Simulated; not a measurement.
# V_C in K2PtC2 (P-3m1), charge +2

How does the lattice of K2PtC2 (P-3m1) respond to V_C at charge +2, and which states lie at the filling edge? The model is a cell of 40 host atoms with 1 C taken out.

Main program and level: unnamed code; plane-wave PAW DFT, PBEsol; relaxation and single points of a defect supercell at fixed charge in a uniform background.

## Step 1: The starting structure

The cell holds 39 atoms: 16 K, 8 Pt and 15 C. Cell: a = 10.197 Å, b = 10.197 Å, c = 10.382 Å, α = 90.0°, β = 90.0°, γ = 120.0°. It derives from K2PtC2 (space group P-3m1). Nearest the centre at fractional (0.500, 0.500, 0.561): C34 at 1.27 Å, Pt38 at 1.96 Å, K17 at 2.99 Å, K37 at 2.99 Å, K7 at 2.99 Å, Pt33 at 3.23 Å, K21 at 3.45 Å, K31 at 3.45 Å. The cell carries charge +2.

Coordinates:

```xyz
39
Lattice="10.1973 0.0000 0.0000 -5.0986 8.8311 0.0000 0.0000 0.0000 10.3824" Properties=species:S:1:pos:R:3 pbc="T T T"
K     0.0000    2.9437    4.0207
K     2.5493    1.4718    1.1705
Pt    0.0000    0.0000    2.5956
C     0.0000    0.0000    4.5545
C     0.0000    0.0000    0.6367
K     0.0000    2.9437    9.2119
K     2.5493    1.4718    6.3617
Pt    0.0000    0.0000    7.7868
C     0.0000    0.0000    9.7457
C     0.0000    0.0000    5.8279
K    -2.5493    7.3592    4.0207
K     0.0000    5.8874    1.1705
Pt   -2.5493    4.4155    2.5956
C    -2.5493    4.4155    4.5545
C    -2.5493    4.4155    0.6367
K    -2.5493    7.3592    9.2119
K     0.0000    5.8874    6.3617
Pt   -2.5493    4.4155    7.7868
C    -2.5493    4.4155    9.7457
C    -2.5493    4.4155    5.8279
K     5.0986    2.9437    4.0207
K     7.6479    1.4718    1.1705
Pt    5.0986    0.0000    2.5956
C     5.0986    0.0000    4.5545
C     5.0986    0.0000    0.6367
K     5.0986    2.9437    9.2119
K     7.6479    1.4718    6.3617
Pt    5.0986    0.0000    7.7868
C     5.0986    0.0000    9.7457
C     5.0986    0.0000    5.8279
K     2.5493    7.3592    4.0207
K     5.0986    5.8874    1.1705
Pt    2.5493    4.4155    2.5956
C     2.5493    4.4155    4.5545
C     2.5493    4.4155    0.6367
K     2.5493    7.3592    9.2119
K     5.0986    5.8874    6.3617
Pt    2.5493    4.4155    7.7868
C     2.5493    4.4155    9.7457
```

Screening for the image-charge correction: ε∞ = (3.44, 3.44, 16.86), ε0 = (5.98, 5.98, 26.06), computed on the host (DFPT, PBEsol).

The cell's shortest repeat is 10.2 Å.

## Step 2: Geometry, PBEsol

Random displacements of about 0.03 Å break the site symmetry at the start, so that the relaxation can reach a distorted minimum if there is one. Forces are taken at one point at (¼, ¼, ¼). The cell holds 2 electrons fewer than the neutral one, with a uniform background that keeps it neutral on the whole.

Contents of qp2.relax/input.yaml:

```yaml
crystal:
  lattice:
    - [5.09862918, 3.0e-08, 0.0]
    - [-2.54931461, 4.41554238, 0.0]
    - [0.0, 0.0, 5.19119565]
  atoms:
    - { symbol: K, position: [0.33333333, 0.66666667, 0.77452173] }
    - { symbol: K, position: [0.66666667, 0.33333333, 0.22547827] }
    - { symbol: Pt, position: [0.0, 0.0, 0.5] }
    - { symbol: C, position: [0.0, 0.0, 0.87734371] }
    - { symbol: C, position: [0.0, 0.0, 0.12265629] }
  supercell: [2, 2, 2]
  defects: [{ vacancy: 39 }]
total_charge: 2
basis:
  ecutwfc: 420
  xc_grid: 2
hamiltonian:
  xc: pbesol
kpoints:
  mp_grid: { grid: [1, 1, 1], shift: [0.25, 0.25, 0.25] }
scf:
  occupations: { method: fixed }
  max_iter: 60
output:
  forces: true
  charged_corrections: { epsilon: [3.44, 3.44, 16.86], static_epsilon: [5.98, 5.98, 26.06] }
relax:
  f_tol: 0.02
  max_steps: 80
  random_displacement: { amplitude: 0.03, seed: 3963 }
checkpoint:
  write: "../qp2.relax.run"
  compress: false
  write_wavefunctions: true
  write_every: 100000
```

Command:

```
$ dft run input.yaml --threads 4 --pin off --max-ram 6594MiB --backend cpu --events-out ev --progress --plain --runs-dir out
```

Numbers of over 12 decimals in the logs are rounded to 6 here.

Output:

```text
[... repeated set-up lines and file paths are left out, and long positions are rounded to six places ...]
Engine: dft, aarch64-unknown-linux-gnu
Pseudopotentials: kind: paw
Pseudopotential: K, paw, valence charge 9, recommended cutoff 420 eV (normal), K.paw
Pseudopotential: Pt, paw, valence charge 18, recommended cutoff 420 eV (normal), Pt.paw
Pseudopotential: C, paw, valence charge 4, recommended cutoff 420 eV (normal), C.paw
Functional definition: PBEsol
  exchange = pbesol_x
  correlation = pbesol_c
Crystal: 39 atoms, lattice volume = 934.964 Å³
Basis set: ecut = 420 eV, 18287 PW (Γ), exchange–correlation on 144×144×144 points (8 copies of the dense FFT grid, shifted against one another)
Bands: 212, of which v1, the nominal top of the filled ones, is band 173 counted from 1 (172 counted from 0)
Symmetry: 1 space group operations
k-points: 1
Non-local potential: K, projectors of the file, l = 0: 3, l = 1: 2, l = 2: 2
Non-local potential: Pt, projectors of the file, l = 0: 3, l = 1: 2, l = 2: 2, l = 3: 1
Non-local potential: C, projectors of the file, l = 0: 2, l = 1: 2, l = 2: 1
PAW form: soft (Blöchl's): semilocal exchange-correlation on the pseudo side does not see the compensation charge
PAW frozen core: K, regenerated for the run's functional, and the local potential with it (the file was generated under x = pbe(κ = 0.804, μ = 0.219515), c = pbe(β = 0.066725))
PAW frozen core: Pt, regenerated for the run's functional, and the local potential with it (the file was generated under x = pbe(κ = 0.804, μ = 0.219515), c = pbe(β = 0.066725))
PAW frozen core: C, regenerated for the run's functional, and the local potential with it (the file was generated under x = pbe(κ = 0.804, μ = 0.219515), c = pbe(β = 0.066725))
PAW one-centre angular grid: K, 110 points (default); XC on 64 Gauss nodes
PAW one-centre angular grid: Pt, 590 points (default); XC on 64 Gauss nodes
PAW one-centre angular grid: C, 110 points (default); XC on 64 Gauss nodes
Initial density: superposition of atomic densities (neutral atoms scaled as one to the charged cell's electrons: chi_scale 0, normalization atom), corrected by the library's trained network
Initial wavefunctions: pseudopotential atomic-orbital guess
Functional: x = pbesol(κ = 0.804, μ = 0.123457), c = pbesol(β = 0.046)
SCF iter   1: F=—  HF=-127037.713919 eV  |F-HF|=—  |Δ(HF+E_count)|=         —  Δρ=2.24e-2  dr2=1.18e1  ethr=1.77e-3  ⟨swp⟩=5.0  Hψ=623  notcnv=0  defer=37
preconditioner: auto → Resta (q_TF=auto, 2.312 Å⁻¹)  ε∞=3.8  [insulator: Δε(μ)=1.201 eV  Ē_g=11.506 eV  n_scr=210 (ndim 8)  ℏωp=19.2 eV  f_vac=0.141  ε∞_Penn≈3.8]
SCF iter   2: F=—  HF=-127037.421015 eV  |F-HF|=—  |Δ(HF+E_count)|=   2.93e-1  Δρ=3.87e-2  dr2=4.49e1  ethr=1.77e-3  ⟨swp⟩=2.0  Hψ=304  notcnv=0  defer=37  recentre
SCF iter   3: F=—  HF=-127036.537225 eV  |F-HF|=—  |Δ(HF+E_count)|=   8.84e-1  Δρ=1.28e-2  dr2=5.52e0  ethr=1.77e-3  ⟨swp⟩=3.0  Hψ=305  notcnv=0  defer=37
SCF iter   4: F=—  HF=-127035.970407 eV  |F-HF|=—  |Δ(HF+E_count)|=   5.67e-1  Δρ=8.71e-3  dr2=3.06e0  ethr=1.60e-3  ⟨swp⟩=2.0  Hψ=233  notcnv=0  defer=34
SCF iter   5: F=—  HF=-127035.989229 eV  |F-HF|=—  |Δ(HF+E_count)|=   1.88e-2  Δρ=2.91e-2  dr2=3.28e1  ethr=8.86e-4  ⟨swp⟩=2.0  Hψ=239  notcnv=0  defer=36  recentre
SCF iter   6: F=—  HF=-127035.569853 eV  |F-HF|=—  |Δ(HF+E_count)|=   4.19e-1  Δρ=5.14e-3  dr2=8.06e-1  ethr=8.86e-4  ⟨swp⟩=1.0  Hψ=231  notcnv=0  defer=36
SCF iter   7: F=—  HF=-127035.556897 eV  |F-HF|=—  |Δ(HF+E_count)|=   1.30e-2  Δρ=5.63e-3  dr2=1.32e0  ethr=2.33e-4  ⟨swp⟩=2.0  Hψ=204  notcnv=0  defer=37
SCF iter   8: F=—  HF=-127035.582156 eV  |F-HF|=—  |Δ(HF+E_count)|=   2.53e-2  Δρ=1.97e-2  dr2=1.44e1  ethr=2.33e-4  ⟨swp⟩=1.0  Hψ=179  notcnv=0  defer=35  recentre
SCF iter   9: F=—  HF=-127035.517276 eV  |F-HF|=—  |Δ(HF+E_count)|=   6.49e-2  Δρ=7.68e-3  dr2=1.67e0  ethr=2.33e-4  ⟨swp⟩=1.0  Hψ=231  notcnv=0  defer=33
SCF iter  10: F=—  HF=-127035.504801 eV  |F-HF|=—  |Δ(HF+E_count)|=   1.25e-2  Δρ=4.49e-3  dr2=5.33e-1  ethr=2.33e-4  ⟨swp⟩=1.0  Hψ=179  notcnv=0  defer=33
SCF iter  11: F=—  HF=-127035.489902 eV  |F-HF|=—  |Δ(HF+E_count)|=   1.49e-2  Δρ=2.50e-3  dr2=2.23e-1  ethr=1.54e-4  ⟨swp⟩=1.0  Hψ=179  notcnv=0  defer=33
SCF iter  12: F=—  HF=-127035.480627 eV  |F-HF|=—  |Δ(HF+E_count)|=   9.28e-3  Δρ=3.93e-3  dr2=4.82e-1  ethr=6.45e-5  ⟨swp⟩=1.0  Hψ=179  notcnv=0  defer=33
SCF iter  13: F=—  HF=-127035.477327 eV  |F-HF|=—  |Δ(HF+E_count)|=   3.30e-3  Δρ=1.56e-3  dr2=3.37e-2  ethr=6.45e-5  ⟨swp⟩=1.0  Hψ=179  notcnv=0  defer=33
SCF iter  14: F=—  HF=-127035.476107 eV  |F-HF|=—  |Δ(HF+E_count)|=   1.22e-3  Δρ=1.06e-3  dr2=3.57e-2  ethr=9.75e-6  ⟨swp⟩=1.0  Hψ=231  notcnv=0  defer=34
SCF iter  15: F=—  HF=-127035.477717 eV  |F-HF|=—  |Δ(HF+E_count)|=   1.61e-3  Δρ=3.67e-3  dr2=4.23e-1  ethr=9.75e-6  ⟨swp⟩=1.0  Hψ=179  notcnv=0  defer=36  recentre
SCF iter  16: F=—  HF=-127035.475492 eV  |F-HF|=—  |Δ(HF+E_count)|=   2.23e-3  Δρ=8.00e-4  dr2=2.05e-2  ethr=9.75e-6  ⟨swp⟩=1.0  Hψ=179  notcnv=0  defer=36
SCF iter  17: F=—  HF=-127035.475801 eV  |F-HF|=—  |Δ(HF+E_count)|=   3.09e-4  Δρ=7.94e-4  dr2=2.16e-2  ethr=5.91e-6  ⟨swp⟩=1.0  Hψ=179  notcnv=0  defer=33
SCF iter  18: F=—  HF=-127035.475378 eV  |F-HF|=—  |Δ(HF+E_count)|=   4.23e-4  Δρ=6.65e-4  dr2=1.32e-2  ethr=5.91e-6  ⟨swp⟩=1.0  Hψ=179  notcnv=0  defer=33
SCF iter  19: F=—  HF=-127035.474934 eV  |F-HF|=—  |Δ(HF+E_count)|=   4.44e-4  Δρ=4.85e-4  dr2=7.08e-3  ethr=3.82e-6  ⟨swp⟩=1.0  Hψ=179  notcnv=0  defer=33
SCF iter  20: F=—  HF=-127035.474555 eV  |F-HF|=—  |Δ(HF+E_count)|=   3.79e-4  Δρ=3.67e-4  dr2=3.90e-3  ethr=2.05e-6  ⟨swp⟩=1.0  Hψ=212  notcnv=0  defer=33
SCF iter  21: F=—  HF=-127035.474458 eV  |F-HF|=—  |Δ(HF+E_count)|=   9.77e-5  Δρ=4.68e-4  dr2=7.94e-3  ethr=1.13e-6  ⟨swp⟩=1.0  Hψ=179  notcnv=0  defer=33
SCF iter  22: F=—  HF=-127035.474414 eV  |F-HF|=—  |Δ(HF+E_count)|=   4.38e-5  Δρ=2.43e-4  dr2=1.52e-3  ethr=1.13e-6  ⟨swp⟩=1.0  Hψ=179  notcnv=0  defer=33
SCF iter  23: F=—  HF=-127035.474352 eV  |F-HF|=—  |Δ(HF+E_count)|=   6.21e-5  Δρ=1.69e-4  dr2=5.17e-4  ethr=4.40e-7  ⟨swp⟩=1.0  Hψ=179  notcnv=0  defer=33
SCF iter  24: F=—  HF=-127035.474390 eV  |F-HF|=—  |Δ(HF+E_count)|=   3.82e-5  Δρ=2.85e-4  dr2=1.25e-3  ethr=1.49e-7  ⟨swp⟩=2.0  Hψ=180  notcnv=0  defer=33  recentre
SCF iter  25: F=—  HF=-127035.474345 eV  |F-HF|=—  |Δ(HF+E_count)|=   4.49e-5  Δρ=3.18e-5  dr2=1.75e-5  ethr=1.49e-7  ⟨swp⟩=1.0  Hψ=179  notcnv=0  defer=33
SCF iter  26: F=—  HF=-127035.474345 eV  |F-HF|=—  |Δ(HF+E_count)|=   1.23e-7  Δρ=3.20e-5  dr2=2.48e-5  ethr=2.89e-9  ⟨swp⟩=4.0  Hψ=483  notcnv=0
[...]
SCF iter   7: F=—  HF=-127035.985001 eV  |F-HF|=—  |Δ(HF+E_count)|=   1.82e-4  Δρ=1.56e-5  dr2=6.11e-6  ethr=2.14e-9  ⟨swp⟩=2.0  Hψ=247  notcnv=0  defer=33
SCF iter   8: F=—  HF=-127035.985001 eV  |F-HF|=—  |Δ(HF+E_count)|=   2.12e-7  Δρ=5.60e-6  dr2=5.41e-7  ethr=1.77e-9  ⟨swp⟩=1.0  Hψ=179  notcnv=0  defer=33
SCF iter   9: F=—  HF=-127035.985001 eV  |F-HF|=—  |Δ(HF+E_count)|=   9.11e-8  Δρ=3.73e-6  dr2=3.24e-7  ethr=1.56e-10  ⟨swp⟩=2.0  Hψ=249  notcnv=0  defer=33
SCF iter  10: F=-127035.985001 eV  HF=-127035.985001 eV  |F-HF|=1.63e-9  |Δ(HF+E_count)|=   2.45e-8  Δρ=1.55e-6  dr2=3.91e-8  ethr=2.89e-11  ⟨swp⟩=3.0  Hψ=630  notcnv=0
SCF 6 converged in 10 iterations: F = -127035.985001 eV  dr2 = 3.91e-8
relax step   6: F+E_penalty+E_count = -127035.98500068 eV  Δ(F+E_penalty+E_count) = -4.090e-4 eV  max|allowed force component| = 1.636e-2 eV/Å  Δτ_max = 0.0072 Å  (10 SCF iters, accepted)
NSCF: frozen V_eff on 1 k-points
the band table was solved once a step of the walk had ended and its energy, with any forces and stress, was formed, with the checks that follow a solve (954 applications of the Hamiltonian). They found nothing against the state; [...]
SCF converged after 10 iterations
Free energy (F): -127035.985001 eV
Harris-Foulkes:  -127035.985001 eV  (|F-HF|=1.63e-9)
Internal energy: -127035.985001 eV  (E = F + TS)
E sigma→0 (E₀):  -127035.985001 eV
Fermi energy:    5.423370 eV
--- Per-component energies (eV) ---
  E_band       = -4935.172917
  E_kinetic    = 10453.990179
  E_local      = -36321.732975  (includes V_loc(G=0)·N_el)
  E_nonlocal   = 2252.875836
  E_hartree    = 13735.205172
  E_xc         = -4902.308899
  E_vxc        = -5884.981697  (∫ρ·V_xc dr)
  E_paw        = -88147.464867  (= ΣΔE_a)
  E_vpaw       = -2905.732998  (= ΣTr[D̂ρ^β])
  E_aug_tail   = 0.001637  (compensation charges beyond the density's cutoff)
  E_ewald      = -24110.889603
  E_core_change = 4.338520  (= ΣΔE_core)
  E_smearing   = -0.000000  (= −TS)
  E_closure    = -0.000000  (closes the sum)
  E_deformation_potential = 25.028494  (in the stress; not in F)
  Σ components = -127035.985001   (vs F -127035.985001, Δ=0.00e0)
--- Forces (eV/Å), atoms counted from 1 ---
  atom   1  K     -0.00021832    -0.00018679     0.00140058
  atom   2  K      0.00008786    -0.00177575    -0.00074615
  atom   3  Pt    -0.00145503     0.00161763    -0.00070048
  atom   4  C      0.00505964    -0.01479451     0.00235236
  atom   5  C     -0.00623547     0.00152100    -0.00120044
  atom   6  K     -0.00125255    -0.00065437    -0.00012578
  atom   7  K      0.00024302     0.00231358    -0.00117542
  atom   8  Pt     0.00053999    -0.00203205     0.00010152
  atom   9  C      0.00283833    -0.00027409    -0.00186124
  atom  10  C     -0.00143502     0.01332966     0.00023272
  atom  11  K      0.00102565    -0.00004742    -0.00010970
  atom  12  K     -0.00202451     0.00067786    -0.00103235
  atom  13  Pt    -0.00034839    -0.00132310    -0.00062350
  atom  14  C      0.00150846     0.00843238     0.00502763
  atom  15  C      0.00481842    -0.00757383    -0.00361478
  atom  16  K     -0.00054634    -0.00019806    -0.00275357
  atom  17  K      0.00134089    -0.00250945    -0.00053201
  atom  18  Pt     0.00092192     0.00201865     0.00127124
  atom  19  C     -0.00360449     0.00697880     0.00057140
  atom  20  C     -0.00219496    -0.00799278    -0.00447767
  atom  21  K      0.00002560     0.00056312     0.00011314
  atom  22  K     -0.00031156     0.00033187     0.00140902
  atom  23  Pt     0.00018171     0.00049461     0.00061867
  atom  24  C      0.00344499     0.00531351     0.00245624
  atom  25  C      0.00735931     0.00214529    -0.00617217
  atom  26  K      0.00045118    -0.00032770     0.00014745
  atom  27  K     -0.00051379    -0.00054200     0.00246489
  atom  28  Pt    -0.00061219     0.00059439     0.00057726
  atom  29  C     -0.00770219    -0.00101621     0.00191056
  atom  30  C     -0.00229489    -0.00601250    -0.00112414
  atom  31  K     -0.00063380    -0.00039417    -0.00066533
  atom  32  K      0.00210293     0.00072830    -0.00119965
  atom  33  Pt    -0.00240968    -0.00105742    -0.00618832
  atom  34  C      0.00222313     0.00218044    -0.00156296
  atom  35  C      0.00452687    -0.00613127     0.01635724
  atom  36  K      0.00060294     0.00101153    -0.00017455
  atom  37  K     -0.00055490     0.00076000    -0.00134920
  atom  38  Pt    -0.00110164    -0.00507087    -0.00080180
  atom  39  C     -0.00384981     0.00890579     0.00119840
  max |Σ_I F_I| component: 1.91e-5 eV/Å
--- Charged-cell corrections in eV (Makov–Payne, q = +2.000 e, ε = [5.980, 5.980, 26.060]) ---
  F (periodic)     = -127035.985001  (uncorrected; the corrections below are reported, never added to it)
  E_corr1          = +0.733784  (monopole, q²α_M/2ε̄L, of the cell on which ε is isotropic)
  F Makov-Payne    = -127035.251217  (F + E_corr1; no measured alignment; for a localised charge, not one spread in a band: unchecked)
  no potential alignment in this run, which stands beside a crystal: run the host's input off dft write-host-input, and read the two finished runs by dft place-levels (neither reads a slab, a wire or a sheet, whose cell leaves a vacuum)
--- Band table (eV) ---
  k-point 0: bands = ["-93.5882", "-92.3467", "-91.5003", "-91.4921", [... 204 left out ...] "11.2238", "11.2862", "11.3124", "11.3577"]
--- Relaxed structure (6 steps of the walk, 6 accepted, 0 SCFs on fresh bases) ---
  F+E_penalty+E_count = -127035.98500068 eV   max|allowed force component| = 1.636e-2 eV/Å
  atoms:
    - { symbol: K, position: [0.150789, 0.323954, 0.387724] }
    - { symbol: K, position: [0.326073, 0.153560, 0.109138] }
    - { symbol: Pt, position: [-0.000176, -0.000422, 0.250750] }
    - { symbol: C, position: [0.000607, 0.000187, 0.439193] }
    - { symbol: C, position: [0.000321, 0.001050, 0.062255] }
    - { symbol: K, position: [0.154803, 0.328150, 0.892313] }
    - { symbol: K, position: [0.330072, 0.158239, 0.612709] }
    - { symbol: Pt, position: [0.002498, 0.002159, 0.750698] }
    - { symbol: C, position: [0.002189, 0.001155, 0.939200] }
    - { symbol: C, position: [0.001191, 0.001775, 0.562292] }
    - { symbol: K, position: [0.167085, 0.835061, 0.386282] }
    - { symbol: K, position: [0.327916, 0.674706, 0.109239] }
    - { symbol: Pt, position: [0.002820, 0.501024, 0.249682] }
    - { symbol: C, position: [0.002042, 0.502357, 0.437826] }
    - { symbol: C, position: [0.000669, 0.499988, 0.061050] }
    - { symbol: K, position: [0.167342, 0.834787, 0.882510] }
    - { symbol: K, position: [0.328725, 0.669830, 0.612750] }
    - { symbol: Pt, position: [-0.001300, 0.501129, 0.749239] }
    - { symbol: C, position: [0.000151, 0.501561, 0.937891] }
    - { symbol: C, position: [-0.000457, 0.501037, 0.561215] }
    - { symbol: K, position: [0.676679, 0.327502, 0.387984] }
    - { symbol: K, position: [0.834305, 0.166662, 0.115286] }
    - { symbol: Pt, position: [0.500427, 0.002817, 0.249846] }
    - { symbol: C, position: [0.499019, 0.000758, 0.438009] }
    - { symbol: C, position: [0.501575, 0.001861, 0.061190] }
    - { symbol: K, position: [0.672207, 0.327312, 0.893151] }
    - { symbol: K, position: [0.834319, 0.166559, 0.619260] }
    - { symbol: Pt, position: [0.500339, -0.001305, 0.749396] }
    - { symbol: C, position: [0.500028, -0.000437, 0.938089] }
    - { symbol: C, position: [0.500624, -8.04724560215424e-5, 0.561342] }
    - { symbol: K, position: [0.675034, 0.851402, 0.387451] }
    - { symbol: K, position: [0.848517, 0.675464, 0.109870] }
    - { symbol: Pt, position: [0.500571, 0.500636, 0.257944] }
    - { symbol: C, position: [0.500583, 0.500423, 0.431853] }
    - { symbol: C, position: [0.501022, 0.501206, 0.059778] }
    - { symbol: K, position: [0.674916, 0.846819, 0.892633] }
    - { symbol: K, position: [0.842630, 0.674562, 0.612795] }
    - { symbol: Pt, position: [0.500909, 0.501043, 0.756572] }
    - { symbol: C, position: [0.501012, 0.501120, 0.935686] }
```

Run time: 79 s. Hardware: 4 threads of Arm Neoverse V1, shared host; peak memory 1.4 GiB; 5 min of CPU time.

Relaxation path:

| step | energy less that of the first step (eV) | largest force component (eV/Å) |
| --- | --- | --- |
| 1 | 0.0000 | 2.8875 |
| 2 | -0.4123 | 1.7829 |
| 3 | -0.4745 | 0.7584 |
| 4 | -0.5048 | 0.3508 |
| 5 | -0.5103 | 0.0575 |
| 6 | -0.5107 | 0.0164 |

The atoms that moved most (Å, from the sites as typed, ahead of the random displacement, the mean shift of all atoms taken out):

| atom | dx | dy | dz | length |
| --- | --- | --- | --- | --- |
| K31 | -0.009 | 0.152 | -0.002 | 0.152 |
| K1 | -0.117 | -0.091 | 0.001 | 0.148 |
| K21 | 0.129 | -0.060 | 0.004 | 0.142 |
| K32 | 0.107 | 0.070 | -0.033 | 0.132 |
| K2 | -0.010 | -0.124 | -0.041 | 0.131 |
| K12 | -0.099 | 0.063 | -0.040 | 0.124 |
| K36 | 0.013 | 0.111 | 0.052 | 0.123 |
| K6 | -0.097 | -0.054 | 0.049 | 0.121 |

Final coordinates:

```xyz
39
Lattice="10.1973 0.0000 0.0000 -5.0986 8.8311 0.0000 0.0000 0.0000 10.3824" Properties=species:S:1:pos:R:3 pbc="T T T"
K    -0.1141    2.8609    4.0255
K     2.5421    1.3561    1.1331
Pt    0.0004   -0.0037    2.6034
C     0.0052    0.0017    4.5599
C    -0.0021    0.0093    0.6464
K    -0.0945    2.8979    9.2643
K     2.5590    1.3974    6.3614
Pt    0.0145    0.0191    7.7940
C     0.0164    0.0102    9.7511
C     0.0031    0.0157    5.8379
K    -2.5539    7.3745    4.0105
K    -0.0962    5.9584    1.1342
Pt   -2.5258    4.4246    2.5923
C    -2.5405    4.4364    4.5457
C    -2.5424    4.4154    0.6338
K    -2.5498    7.3721    9.1626
K    -0.0631    5.9153    6.3618
Pt   -2.5683    4.4255    7.7789
C    -2.5557    4.4293    9.7376
C    -2.5593    4.4247    5.8268
K     5.2305    2.8922    4.0282
K     7.6579    1.4718    1.1969
Pt    5.0886    0.0249    2.5940
C     5.0848    0.0067    4.5476
C     5.1052    0.0164    0.6353
K     5.1858    2.8905    9.2730
K     7.6585    1.4709    6.4294
Pt    5.1087   -0.0115    7.7805
C     5.1011   -0.0039    9.7396
C     5.1054   -0.0007    5.8281
K     2.5425    7.5188    4.0227
K     5.2086    5.9651    1.1407
Pt    2.5519    4.4212    2.6781
C     2.5531    4.4193    4.4837
C     2.5536    4.4262    0.6206
K     2.5647    7.4783    9.2677
K     5.1532    5.9571    6.3623
Pt    2.5533    4.4248    7.8550
C     2.5539    4.4254    9.7147
```

The largest force component ends at 0.0164 eV/Å, within the tolerance of 0.02 eV/Å. The energy fell by 0.51 eV, counted from the randomly displaced start.

Neighbours of the ideal centre at the end:

| atom | distance (Å) |
| --- | --- |
| C34 | 1.344 |
| Pt38 | 2.027 |
| K17 | 3.059 |
| K7 | 3.065 |
| K37 | 3.073 |
| Pt33 | 3.150 |
| K21 | 3.570 |
| K1 | 3.572 |
| K31 | 3.590 |

[end of part 1 of 2]

[Logs are printed without paths, hosts, clocks, repeated set-up lines and the standing remarks that a program may print on its own settings, such as how far it seeks lower states.]

[Hosts, paths, dates, database ids (printed as entryN), source tags and the programs' standing remarks are cut or masked in the printed files.]

[A defect's name tells the site on which it was built; relaxed atoms can leave that site.]

[For some hosts the program warned that the k-mesh of the response run may be too coarse for force constants and the static dielectric constant; such warnings are not shown here.]
